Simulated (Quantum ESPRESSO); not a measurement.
# Irreducible k-points of a 4×4×4 mesh for rhombohedral InSe

The cost of a ground-state calculation is close to proportional to the number of k-points at which the bands must be solved. Symmetry makes many points of a regular mesh equivalent, so one point from each set is enough, weighted by the size of the set. For rhombohedral InSe, space group R3m, we ask how many points of a Γ-centred 4×4×4 mesh remain, first by a rough division and then by an exact count.

## Which k-points share their energies

Let ψ be a solution of Hψ = Eψ with wave vector k, so that for every lattice vector T

ψ(r + T) = exp(ik·T) ψ(r).

A space-group operation, made of a point part R and a translation t, turns ψ into

φ(r) = ψ(R⁻¹(r − t)).

Since H is unchanged by the operation, φ has the same energy. Its wave vector follows from a shift by T:

φ(r + T) = ψ(R⁻¹(r − t) + R⁻¹T) = exp(ik·R⁻¹T) φ(r) = exp(i(Rk)·T) φ(r).

The last step holds because R preserves scalar products. The translation t has dropped out, and for every band n

E_n(Rk) = E_n(k).

In a non-magnetic crystal, time reversal also leaves H unchanged. Without spin it is complex conjugation, which turns exp(ik·T) into exp(−ik·T). With spin–orbit coupling the spin is reversed as well, and the result for the energies is the same:

E_n(−k) = E_n(k).

The group G that acts on k is therefore the point group P with inversion added. R3m has no inversion centre, so this step doubles the group. The mirrors and threefold rotations of G belong to the crystal itself. Its twofold rotations are mirrors combined with k → −k, and its rotoinversions are threefold rotations combined with k → −k.

## Counting the sets

Two k-points that differ by a reciprocal-lattice vector are the same point, written k ≡ k′. Let G_k be the subgroup of operations with Rk ≡ k. Two operations R and R′ give the same image of k exactly when R⁻¹R′ belongs to G_k, so the number of distinct images is

∣G∣/∣G_k∣.

A general point has ∣G∣ images and no point has more. For a mesh of N points that G maps onto itself, this gives a lower bound:

N_irr ≥ N/∣G∣.

For the exact number, give each point the weight 1/(number of its images). The weights in one set add up to 1, so their sum over the mesh counts the sets:

N_irr = Σ_k ∣G_k∣/∣G∣.

Here Σ_k ∣G_k∣ is the number of pairs (R, k) with Rk ≡ k. Counting the same pairs operation by operation gives Burnside's lemma,

N_irr = (1/∣G∣) Σ_R F(R),

where F(R) is the number of mesh points that R leaves in place.

## The mesh for InSe

| quantity | symbol | value | unit | origin |
| --- | --- | --- | --- | --- |
| divisions along reciprocal vector 1 | n_1 | 4 | – | setting of the run |
| divisions along reciprocal vector 2 | n_2 | 4 | – | setting of the run |
| divisions along reciprocal vector 3 | n_3 | 4 | – | setting of the run |
| order of the point group | ∣P∣ | 6 | – | from the space group |
| order of the group acting on k (point group with k → −k added) | ∣G∣ | 12 | – | from the space group |
| mesh points with k ≡ −k | F(I) | 8 | – | 2 for each even division and 1 for each odd one, multiplied |

The mesh has

N = n₁ × n₂ × n₃ = 4 × 4 × 4 = 64 points.

The rough estimate is

N/∣G∣ = 64/12 = 5.33.

As this is a lower bound and the count is an integer, at least 6 points are needed.

For the fixed points we use the primitive rhombohedral cell, whose three reciprocal vectors are equivalent about the threefold axis. With n divisions along each, a mesh point is

k = (m₁b₁ + m₂b₂ + m₃b₃)/n,

with the integers m taken modulo n. The operations permute the three integers, with or without a common change of sign, so the mesh maps onto itself. For even n:

- The identity fixes all n³ points.
- A mirror exchanges two integers, say m₁ and m₂. It requires m₁ ≡ m₂ and leaves m₃ free, which gives n² points.
- Inversion requires 2m ≡ 0 for each integer, so each is 0 or n/2. This gives 2 × 2 × 2 = 8 points.
- A twofold rotation exchanges two integers and changes all signs. It requires m₁ ≡ −m₂ and 2m₃ ≡ 0, which gives 2n points.
- A threefold rotation permutes the integers cyclically. It requires all three to be equal, which gives n points.
- A threefold rotoinversion adds a change of sign to that permutation. All three integers must then be equal and either 0 or n/2, which gives 2 points.

With n = 4 and the number of operations of each kind, this becomes:

operations of G on this mesh, gathered by kind and by the number of mesh points that each leaves in place (from the rotation matrices in the basis of the cell: F counts the solutions of (Rᵀ − 1)k = integer vector on the mesh):

| kind of operation | number of operations | fixed points F of each | product |
| --- | --- | --- | --- |
| identity | 1 | 64 | 64 |
| mirror | 3 | 16 | 48 |
| inversion | 1 | 8 | 8 |
| twofold rotation | 3 | 8 | 24 |
| threefold rotation | 2 | 4 | 8 |
| threefold rotoinversion | 2 | 2 | 4 |

The products add up to

Σ_R F(R) = 64 + 48 + 8 + 24 + 8 + 4 = 156,

and the number of inequivalent points is

N_irr = 156/12 = 13.

The saving against the full mesh is

N/N_irr = 64/13 = 4.92,

which is the following share of the ideal factor ∣G∣:

η = 4.92/12 = 0.41.

The share is low because the mesh is coarse. The three mirrors together add 3n² to the leading n³, a relative correction of 3/n. It falls to a tenth only near n = 30, so the full factor is approached slowly.

The count also depends on the crystal keeping its symmetry. If an atom is displaced in a general direction, only time reversal remains. The group then consists of the identity and inversion, and the lemma gives

N_TR = (N + F(I))/2 = (64 + 8)/2 = 36.

The cost of the run would rise nearly threefold. Magnetic order that removes time reversal as well can bring back all 64 points.

| step | symbol | value | unit |
| --- | --- | --- | --- |
| points in the mesh | N | 64 | – |
| rough estimate | N/∣G∣ | 5.33 | – |
| sum of the products | Σ_R F(R) | 156 | – |
| irreducible k-points | N_irr | 13 | – |
| saving against the full mesh | N/N_irr | 4.92 | – |
| share of the ideal saving that is reached | η | 0.41 | – |
| count with time reversal alone | N_TR | 36 | – |

## Comparison with the program's reduction

| quantity | model | reference value | unit | model less reference |
| --- | --- | --- | --- | --- |
| irreducible k-points, against the number that the program reduced the mesh to | 13 | 13 (a) | – | 0 |
| rough estimate, against the same number | 5.33 | 13 (a) | – | −7.67 (−59 %) |

(a) Full calculation: Quantum ESPRESSO 7.5, DFT, PBEsol, plane waves, norm-conserving pseudopotentials.

The reference is the number of points to which the plane-wave program reduced the same mesh. The starting structure of the run came from the Crystallography Open Database. The exact count agrees, as it must if the program recognised the full symmetry of that structure, because both numbers rest on the same equivalences. The agreement checks the group and the bookkeeping. It does not test the density functional, nor whether this mesh is dense enough for a converged energy.

The rough division falls short by 7.67 points, or 59 %, and the derivation accounts for the whole miss. Division by ∣G∣ keeps only the identity's 64 in the sum of 156 and drops the other 92. The mirrors supply 48 of these, just over half, and the twofold rotations another 24. For a mesh this coarse, N/∣G∣ is useful as a lower bound but not as an estimate of cost.

Measured cost of this study's runs, whether or not they are used above (Quantum ESPRESSO's pw.x, PBEsol, InSe, 4 atoms, cutoff 104 Ry), all on 8 MPI ranks of Arm Neoverse V2, shared host:

| run | k-mesh | bands | wall time |
| --- | --- | --- | --- |
| SCF | 6×6×6 | – | 4.6 min |
| states at fixed density | 4×4×4 | 214 | 3 min |

Each time is that of one step. Some steps read the files of earlier runs, which need not all be listed here.
